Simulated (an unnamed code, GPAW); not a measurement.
# TiBr2 (model structure) sheet: optical absorption, part 2 of 2

A sheet has no bulk dielectric constant, so the results for TiBr2 (model structure) are given per area. The cell was made here by substitution or stacking, whether or not such a phase is known. The cell is first relaxed with the unnamed code.

GPAW 26.7.0; DFT, LDA, plane-wave PAW (GPAW data sets), scalar-relativistic, RPA, optical limit.

So far: The structure; Relaxation.

## Step 3: Ground state

The self-consistent density comes first; it also tells whether there is a gap, which decides the occupations and the need for a Drude term.

This step: DFT, LDA, plane-wave PAW (GPAW data sets), scalar-relativistic, ground state (GPAW 26.7.0).

The cell differs from the one that the last finished run ended in (c 30.302 → 19.527 Å).

File gs.py:

```python
from ase import Atoms
from ase.dft.bandgap import bandgap
from gpaw import GPAW, PW, FermiDirac

atoms = Atoms(['Br', 'Br', 'Ti'],
              cell=[[3.371649505783, 0.000000002736, 0.000000000000],
                    [-1.685824755260, 2.919934123297, 0.000000000000],
                    [0.000000000000, 0.000000000000, 19.526505790000]],
              scaled_positions=[[0.000000000000, 1.000000000000, 0.585567240000],
                                [0.666666666667, 0.333333333333, 0.414432760000],
                                [0.333333333333, 0.666666666667, 0.500000000000]],
              pbc=[True, True, False])
atoms.calc = GPAW(mode=PW(450), xc='LDA', kpts={'size': (8, 8, 1), 'gamma': True},
                  occupations=FermiDirac(0.05), maxiter=150, txt='gs.txt')
print('energy (eV)', atoms.get_potential_energy())
print('Fermi level (eV)', atoms.calc.get_fermi_level())
print('valence electrons', atoms.calc.get_number_of_electrons())
print('gap (eV)', bandgap(atoms.calc, output=None)[0])
print('direct gap (eV)', bandgap(atoms.calc, direct=True, output=None)[0])
atoms.calc.write('gs.gpw')
```

Launch:

```
$ OMP_NUM_THREADS=1 python gs.py
```

Numbers of over 12 decimals in the logs are rounded to 6 here.

Output:

```text
__  _  _
 | _ |_)|_||  |
 |__||  | ||/\| - 26.7.0

Versions:
  Python: 3.12.14
  ASE:    3.29.0
  Numpy:  2.5.5
  Scipy:  1.18.1
  Libxc:  7.0.0

Input parameters:
  mode=PW(ecut=450.000000),
  kpts=MonkhorstPack(size=(8, 8, 1), gamma=True),
  maxiter=150,
  occupations=Occupations(name='fermi-dirac', width=0.05, fixmagmom=False),
  xc=XC(name='LDA')

Diagonalizing LCAO Hamiltonian
Converting LCAO to pw mode

         Br

            Ti

               Br

Atoms  # Å, Bohr magnetons
|   | symbol |         x |        y |         z |    initial magnetic moments |
| 0 |     Br | -1.685825 | 2.919934 | 11.434082 | ( 0.0000,  0.0000,  0.0000) |
| 1 |     Br |  1.685825 | 0.973311 |  8.092424 | ( 0.0000,  0.0000,  0.0000) |
| 2 |     Ti | -0.000000 | 1.946623 |  9.763253 | ( 0.0000,  0.0000,  0.0000) |

Unit cell  # Å
| periodic |         x |        y |         z |   lengths |     angles |
|      yes |  3.371650 | 0.000000 |  0.000000 |  3.371650 |  90.000000 |
|      yes | -1.685825 | 2.919934 |  0.000000 |  3.371650 |  90.000000 |
|       no |  0.000000 | 0.000000 | 19.526506 | 19.526506 | 120.000000 |

Number of symmetries: 6
Symmetry operations  # r_c * U_cc + t_c -> r_c
|   | kind |            matrix            |
| 0 |  σ   |  1, 1, 0,  0,-1, 0,  0, 0, 1 |
| 1 |  E   |  1, 0, 0,  0, 1, 0,  0, 0, 1 |
| 2 |  C3  |  0, 1, 0, -1,-1, 0,  0, 0, 1 |
| 3 |  σ   |  0,-1, 0, -1, 0, 0,  0, 0, 1 |
| 4 |  σ   | -1, 0, 0,  1, 1, 0,  0, 0, 1 |
| 5 |  C3  | -1,-1, 0,  1, 0, 0,  0, 0, 1 |

BZ-sampling:
  Number of BZ points: 64
  Number of IBZ points: 10

  Monkhorst-Pack size: [8, 8, 1]
  Monkhorst-Pack shift: [0.0625, 0.0625, 0.0]

K-points  # in reciprocal-cell coordinates
|   |                                coordinates |     weight |
| 0 | (  0.00000000,   0.00000000,   0.00000000) | 0.01562500 |
| 1 | (  0.12500000,   0.00000000,   0.00000000) | 0.09375000 |
| 2 | (  0.25000000,  -0.12500000,   0.00000000) | 0.09375000 |
| 3 | (  0.25000000,   0.00000000,   0.00000000) | 0.09375000 |
| 4 | (  0.37500000,  -0.12500000,   0.00000000) | 0.18750000 |
| 5 | (  0.37500000,   0.00000000,   0.00000000) | 0.09375000 |
| 6 | (  0.37500000,   0.37500000,   0.00000000) | 0.09375000 |
| 7 | (  0.50000000,   0.25000000,   0.00000000) | 0.09375000 |
| 8 | (  0.50000000,   0.37500000,   0.00000000) | 0.18750000 |
| 9 | (  0.50000000,   0.50000000,   0.00000000) | 0.04687500 |

Plane wave coefficients: 4192
Cutoff: 450.000000 eV

Spin-components: 1 (collinear spins)
Bands:           20
Projectors:      16
Spin-degeneracy: 2
Datatype:        complex128

Parallelization:
  kpt:    1
  domain: 1
  band:   1

Density:
  Valence electrons: 26.0
  Components: 1
  Grid points: [18 18 96]
  Charge: 0.0  # |e|

Potential:
  Grid points: [18 18 96]

species:
  Br:
    name:    Bromine
    id:
    Z:       35.0
    valence: 7
    core:    28
    charge:  0.0  # [|e|]
    compensation charges:
      type: gauss
      rc: 0.35  # [Å]
      lmax: 2
    cutoffs:
      filter: 1.98  # [Å]
      core: 2.38  # [Å]
    projectors
    | kind |    occ | energy [eV] | rcut [Å] |
    |   4s |  2.000 |     -20.306 |    1.111 |
    |   4p |  5.000 |      -8.003 |    1.111 |
    |    s |        |       6.906 |    1.111 |
    |    p |        |      19.208 |    1.111 |
    |    d |        |       0.000 |    1.111 |

    Using partial waves for Br as LCAO basis

  Ti:
    name:    Titanium
    id:
    Z:       22.0
    valence: 12
    core:    10
    charge:  0.0  # [|e|]
    compensation charges:
      type: gauss
      rc: 0.38  # [Å]
      lmax: 2
    cutoffs:
      filter: 2.23  # [Å]
      core: 1.02  # [Å]
    projectors
    | kind |    occ | energy [eV] | rcut [Å] |
    |   3s |  2.000 |     -62.257 |    1.270 |
    |   4s |  2.000 |      -4.593 |    1.270 |
    |   3p |  6.000 |     -38.791 |    1.058 |
    |   4p |  0.000 |      -1.536 |    1.058 |
    |   3d |  2.000 |      -4.463 |    1.058 |
    |    d |        |      22.748 |    1.058 |

    Using partial waves for Ti as LCAO basis

Reference energy: -164799.037836  # eV

eigensolver:
  PPCG
  Converge bands: occupied
  niter=2

density mixing:
  MSR1-Mixer
  Pratt-step length: 0.05
  Maximum mixing coefficient: 0.75
  Old densities: 10
  SVD Regularization: 0.005
  Good broyden scale: 1.0
  Trust region scale: 1.0
  Backstep threshold: 4.0
  History deletion threshold: 6.0
  Fourier metric: weight=20.0, sigma=0.015

occupation numbers:
  Fermi-Dirac:
    width: 0.0500  # eV

poisson solver:
  ecut: 3600.000000  # eV

xc functional:
  name: None

convergence criteria:
- Maximum [total energy] change in last 3 cyles: 0.0005 eV / valence electron
- Maximum integral of absolute [dens]ity change: 0.0001 electrons / valence electron
- Maximum integral of absolute [eigenst]ate change: 4e-08 eV^2 / valence electron
maximum number of iterations: 150

SCF iterations
|iter     |      energy | eigst |  dens |
|iter:   1||  -15.278156 | +0.17 |       |
|iter:   2||  -15.163421 | -1.66 | -1.30 |
|iter:   3||  -14.972356 | -1.76 | -1.39 |
|iter:   4||  -14.960785 | -2.94 | -1.73 |
|iter:   5||  -14.960300c| -3.56 | -1.98 |
|iter:   6||  -14.960436c| -4.30 | -2.54 |
|iter:   7||  -14.960442c| -4.89 | -3.17 |
|iter:   8||  -14.960447c| -5.35 | -3.81 |
|iter:   9||  -14.960447c| -5.85 | -4.52c|
|iter:  10||  -14.960447c| -6.29 | -5.10c|
|iter:  11||  -14.960447c| -6.76 | -5.79c|
|iter:  12||  -14.960447c| -7.23 | -6.29c|
|iter:  13||  -14.960447c| -7.55c| -6.75c|

Converged in 13 steps
Energy contributions relative to reference atoms: (reference = -164799.037836)

Energy contributions:
  Kinetic:          23.344070
  Coulomb:         -20.575462
  Zero:             -0.198492
  External:          0.000000
  Xc:              -17.517571
  Entropy:          -0.025985
  Spinorbit:         0.000000
  ----------------------------
  Free energy:     -14.973440
  Extrapolated:    -14.960447

dipole moment: (-6.689123, -11.588658, -0.000029)  # |e|*Ang

Fermi level: -0.261
Eigenvalues  # (at kpt = [0.000, 0.000, 0.000])
| band index |      eig [eV] | occ [0-2] |
|          0 |       -57.321 |     2.000 |
|        ... |               |           |
|          5 |       -17.599 |     2.000 |
|          6 |        -7.421 |     2.000 |
|          7 |        -5.184 |     2.000 |
|          8 |        -4.137 |     2.000 |
|          9 |        -4.137 |     2.000 |
|         10 |        -2.861 |     2.000 |
|         11 |        -2.861 |     2.000 |
|         12 |        -0.778 |     2.000 |
|         13 |        -0.235 |     0.744 |
|         14 |        -0.235 |     0.742 |
|         15 |         1.365 |     0.000 |
|         16 |         1.365 |     0.000 |
|         17 |         2.357 |     0.000 |
|         18 |         3.137 |     0.000 |
|         19 |         3.690 |     0.000 |

No gap
No difference between direct/indirect transitions
vacuum-level: 3.654  # V

--- standard output ---
energy (eV) -14.960447
Fermi level (eV) -0.261172
valence electrons 26.0
gap (eV) 0.0
direct gap (eV) 0.0
```

This run has no spin polarisation, although Ti can carry a moment.

This step gave:

- energy: -14.96 eV
- Fermi energy: -0.2612 eV
- electrons: 26

There are states at the Fermi level within the smearing, so the occupations stay smeared and the carriers get a Drude term.

## Step 4: Bands for the response

The response needs many more empty bands than the density does.

This step: DFT, LDA, plane-wave PAW (GPAW data sets), scalar-relativistic, bands at fixed density (GPAW 26.7.0).

File nscf.py:

```python
from ase.dft.bandgap import bandgap
from gpaw import GPAW, FermiDirac

calc = GPAW('gs.gpw').fixed_density(kpts={'size': (30, 30, 1), 'gamma': True}, nbands=54, convergence={'bands': 48},
                                    occupations=FermiDirac(0.05), txt='nscf.txt')
print('gap (eV)', bandgap(calc, output=None)[0])
print('direct gap (eV)', bandgap(calc, direct=True, output=None)[0])
print('top band over the Fermi level (eV)', min(calc.get_eigenvalues(kpt=k)[47] for k in range(len(calc.get_ibz_k_points()))) - calc.get_fermi_level())
calc.write('full.gpw', mode='all')
```

Launch:

```
$ OMP_NUM_THREADS=1 python nscf.py
```

Output:

```text
Diagonalizing LCAO Hamiltonian
Converting LCAO to pw mode
convergence criteria:
- Maximum integral of absolute [eigenst]ate change: 4e-08 eV^2 / valence electron
maximum number of iterations: 150

SCF iterations
|iter     |      energy | eigst |  dens |
|iter:   1||             | +3.40 |       |
|iter:   2||             | +2.02 |       |
|iter:   3||             | +1.09 |       |
|iter:   4||             | -0.08 |       |
|iter:   5||             | -1.07 |       |
|iter:   6||             | -2.00 |       |
|iter:   7||             | -2.82 |       |
|iter:   8||             | -3.62 |       |
|iter:   9||             | -4.37 |       |
|iter:  10||             | -5.06 |       |
|iter:  11||             | -5.62 |       |
|iter:  12||             | -6.11 |       |
|iter:  13||             | -6.53 |       |
|iter:  14||             | -6.89 |       |
|iter:  15||             | -7.27 |       |
|iter:  16||             | -7.56c|       |
SCF steps: 16
  __  _  _
 | _ |_)|_||  |
 |__||  | ||/\| - 26.7.0

Versions:
  Python: 3.12.14
  ASE:    3.29.0
  Numpy:  2.5.5
  Scipy:  1.18.1
  Libxc:  7.0.0

Input parameters:
  mode=PW(ecut=450.000000),
  convergence={'bands': 48},
  gpts=array([18, 18, 96]),
  kpts=MonkhorstPack(size=(30, 30, 1), gamma=True),
  maxiter=150,
  nbands=54,
  occupations=Occupations(name='fermi-dirac', width=0.05, fixmagmom=False),
  parallel={},
  xc=XC(name='LDA')

--- standard output ---
gap (eV) 0.0
direct gap (eV) 0.0
top band over the Fermi level (eV) 16.042055
```

## Step 5: Dielectric function, RPA

Local fields let the induced charge screen the field inside the cell, which as a rule lowers ε, most along directions where the density is uneven.

This step: DFT, LDA, plane-wave PAW (GPAW data sets), scalar-relativistic, RPA, optical limit (GPAW 26.7.0).

File df.py:

```python
from gpaw.response.df import DielectricFunction

df = DielectricFunction('full.gpw', frequencies={'type': 'nonlinear', 'domega0': 0.03, 'omega2': 8},
                        ecut=50,
                        eta=0.15,
                        nbands=48,
                        truncation='2D',
                        rate=0.05,
                        txt='df.txt')
for direction in ['x', 'z']:
    df.get_polarizability(xc='RPA', direction=direction, filename=f'df_{direction}.csv')
```

Launch:

```
$ OMP_NUM_THREADS=1 python df.py
```

Output:

```text
Using integrator: PointIntegrator
NonLinearFrequencyDescriptor(from 0.000 to 77.986 eV, 517 points)
Nonperiodic BCs:  [False False  True]
Using integrator: PointIntegrator
NonLinearFrequencyDescriptor(from 0.000 to 77.986 eV, 517 points)
Nonperiodic BCs:  [False False  True]
Using integrator: PointIntegrator

Calculating chi0 body with:
    Ground state adapter containing:
    Number of spins: 1
    Number of kpoints: 900
    Number of irreducible kpoints: 91
    Number of completely occupied states: 12
    Number of partially occupied states: 15

    Linear response parametrization:
    q_c: [0.0, 0.0, 0.0]
    Number of frequency points: 517
    Planewave cutoff: 50.0
    Number of bands: 48
    Number of planewaves: 137
    Broadening (eta): 0.15

Integrating chi0 body.

Symmetries of q_c:
    Direct symmetries (Uq -> q): 6
    Indirect symmetries (TUq -> q): 6
In total 12 allowed symmetries.

91 groups of equivalent kpoints. 89.888889% reduction.

Integral kind: spectral function

Calculating chi0 optical extensions with:
    Ground state adapter containing:
    Number of spins: 1
    Number of kpoints: 900
    Number of irreducible kpoints: 91
    Number of completely occupied states: 12
    Number of partially occupied states: 15

    Linear response parametrization:
    Number of frequency points: 517
    Planewave cutoff: 50.0
    Number of bands: 48
    Number of planewaves: 137
    Broadening (eta): 0.15
Integrating chi0 head and wings.

Symmetries of q_c:
    Direct symmetries (Uq -> q): 6
    Indirect symmetries (TUq -> q): 6
In total 12 allowed symmetries.

91 groups of equivalent kpoints. 89.888889% reduction.

Integral kind: spectral function wings

Calculating drude chi0 with:
    Number of frequency points:517
    Plasma frequency decay rate: 0.05 eV

    Ground state adapter containing:
    Number of spins: 1
    Number of kpoints: 900
    Number of irreducible kpoints: 91
    Number of completely occupied states: 12
    Number of partially occupied states: 15

Symmetries of q_c:
    Direct symmetries (Uq -> q): 6
    Indirect symmetries (TUq -> q): 6
In total 12 allowed symmetries.

91 groups of equivalent kpoints. 89.888889% reduction.

Integral kind: intraband
Plasma frequency:
[[2.15+0.j 0.  -0.j 0.  -0.j]
 [0.  -0.j 2.15+0.j 0.  -0.j]
 [0.  -0.j 0.  -0.j 0.01-0.j]]
```

This step gave:

```
strongest absorbance peak : 10.20 eV
peak absorbance           : 12.50 %
```

Some rows of df_x.csv (energy; Re and Im without local fields; Re and Im with them):

```text
0.000000, 2948.497685, 0.000000, 2948.273938, 0.000000
0.460735, -35.802752, 28.099787, -36.008767, 28.107152
0.943989, -11.377152, 4.683629, -11.605622, 4.690197
1.451455, -3.726475, 1.618505, -3.960009, 1.614797
1.984998, -0.970389, 0.817336, -1.221061, 0.813047
2.546682, 0.642676, 0.727786, 0.359740, 0.695979
3.138794, 0.933596, 0.814813, 0.683217, 0.766464
3.763875, 1.769163, 0.520201, 1.470225, 0.485145
4.424758, 2.480325, 1.448105, 2.153376, 1.314969
5.124608, 2.700407, 2.346168, 2.364611, 2.130640
5.866977, 1.178182, 3.210591, 0.999676, 2.875457
6.655862, 0.233918, 2.484012, 0.165110, 2.274788
7.495775, 0.813375, 1.531694, 0.587131, 1.410426
8.391833, 0.513361, 2.574765, 0.259129, 2.418880
9.349861, 0.198133, 2.196011, -0.214793, 1.864706
10.376517, -0.542687, 2.504092, -0.594102, 1.912338
11.479449, -0.613792, 2.384466, -0.392528, 1.418359
12.667487, -0.957928, 1.544353, -0.532502, 1.123162
13.950874, -1.154887, 1.335548, -0.515436, 1.127328
15.341572, -1.072064, 0.658894, -0.767272, 0.790122
```

Table of absorbance of the free sheet, E ∥ x by photon energy; read off at these points:

photon energy (eV), absorbance of the free sheet, E ∥ x (%) and a bar:
```
     0.50        7.2 ################
     1.00        2.5 ####
     1.50        1.4 #
     2.00        1.0 
     2.50        1.0 
     3.00        1.6 ##
     3.50        1.2 
     4.00        1.5 #
     4.50        3.8 #######
     5.00        5.7 ############
     5.50        9.4 ######################
     6.00        9.7 #######################
     6.28        9.9 #######################
     6.50        9.3 ######################
     7.00        7.8 ##################
     7.50        6.3 ##############
     8.00        9.6 #######################
     8.27       11.6 ############################
     8.50       11.1 ##########################
     9.00       10.4 #########################
     9.50        9.3 ######################
    10.00       11.4 ###########################
    10.17       12.5 ##############################
    10.50       10.5 #########################
    11.00        9.3 ######################
    11.50        9.4 ######################
    11.79       10.2 ########################
    12.00       10.0 ########################
    12.50        8.6 ####################
    13.00        9.0 #####################
    13.50        9.6 ######################
    14.00        9.3 ######################
    14.31        9.8 #######################
    14.50        9.6 ######################
    15.00        8.0 ##################
    15.50        6.9 ###############
    16.00        6.4 ##############
```

The Im polarisability per area has structure finer than the step of the table below, so its rows give means over 0.5 eV, whole bins alone (the curve runs from 0.305 to 16.0 eV). Peaks (eV: height): E ∥ x 5.56: 3.00, 8.27: 2.49, 10.17: 2.21; E ∥ z 4.16: 0.0618, 12.83: 0.276.

Im polarisability per area against photon energy; means over each step:

| photon energy (eV) | E ∥ x (Å) | E ∥ z (Å) |
| --- | --- | --- |
| 1.0 | 4.53 | 0.00137 |
| 1.5 | 1.55 | 0.00368 |
| 2.0 | 0.819 | 0.00599 |
| 2.5 | 0.713 | 0.00378 |
| 3.0 | 0.842 | 0.00438 |
| 3.5 | 0.554 | 0.0109 |
| 4.0 | 0.681 | 0.0474 |
| 4.5 | 1.37 | 0.0522 |
| 5.0 | 1.93 | 0.0390 |
| 5.5 | 2.88 | 0.0305 |
| 6.0 | 2.84 | 0.0259 |
| 6.5 | 2.49 | 0.0301 |
| 7.0 | 1.88 | 0.0310 |
| 7.5 | 1.47 | 0.0401 |
| 8.0 | 2.10 | 0.0585 |
| 8.5 | 2.33 | 0.0794 |
| 9.0 | 2.04 | 0.0810 |
| 9.5 | 1.74 | 0.0845 |
| 10.0 | 1.98 | 0.0897 |
| 10.5 | 1.77 | 0.106 |
| 11.0 | 1.46 | 0.159 |
| 11.5 | 1.45 | 0.160 |
| 12.0 | 1.45 | 0.199 |
| 12.5 | 1.20 | 0.234 |
| 13.0 | 1.18 | 0.260 |
| 13.5 | 1.21 | 0.217 |
| 14.0 | 1.15 | 0.194 |
| 14.5 | 1.14 | 0.209 |
| 15.0 | 0.911 | 0.253 |
| 15.5 | 0.752 | 0.254 |

Table of Re polarisability per area by photon energy:

| photon energy (eV) | E ∥ x (Å) | E ∥ z (Å) |
| --- | --- | --- |
| 1 | -10.2 | 0.395 |
| 2 | -1.17 | 0.398 |
| 3 | 0.598 | 0.412 |
| 4 | 1.93 | 0.442 |
| 5 | 2.33 | 0.400 |
| 6 | 0.875 | 0.420 |
| 7 | -0.0447 | 0.440 |
| 8 | 0.970 | 0.473 |
| 9 | -0.0433 | 0.465 |
| 10 | 0.132 | 0.494 |
| 11 | -0.370 | 0.523 |
| 12 | -0.508 | 0.544 |
| 13 | -0.390 | 0.462 |
| 14 | -0.523 | 0.477 |
| 15 | -0.823 | 0.525 |
| 16 | -0.673 | 0.571 |

## Step 6: Results

- strongest absorbance peak: 10.2 eV
- peak absorbance: 12.5 %

**Reading.** At this level (LDA, RPA) the TiBr2 sheet is metallic or nearly so and absorbs 0.9 % of green light at normal incidence. In the base run the highest peak of the absorbance, the carriers’ rise at the lowest energies apart, is 12.5 % of normally incident light, at 10.20 eV (E ∥ x, up to 16 eV). The carriers' damping of 0.05 eV is typed, not computed; it shapes the response at the lowest energies. The run has no spin polarisation; magnetic order or correlation, untested here, could change the spectrum. The sum runs over mesh points, so small or evenly spaced maxima can still be ripples of the mesh. The curves end at 16 eV, about where the summed bands run out. GPAW gives the polarisability directly, with the Coulomb interaction cut off across the sheet. In this version of GPAW the matrix elements of the optical limit are incomplete, which can lower ε − 1 by up to a tenth where first-row anions or d states rule, and shift it by more in d metals. GPAW's carrier term has the form −ωp²/(ω + i·rate)², which damps like twice the rate and fails at low energy, so the curves leave the lowest energies out. Besides steps told in other documents, this task had 1 step that the program refused or didn't finish; those not told in a step above aren't shown.

[Machine, clock and banner lines and Python warnings are left out of the logs.]

[Logs are printed without paths, hosts, clocks, repeated set-up lines and the standing remarks that a program may print on its own settings, such as how far it seeks lower states.]

[Hosts, paths, dates, database ids (printed as entryN), source tags and the programs' standing remarks are cut or masked in the printed files.]
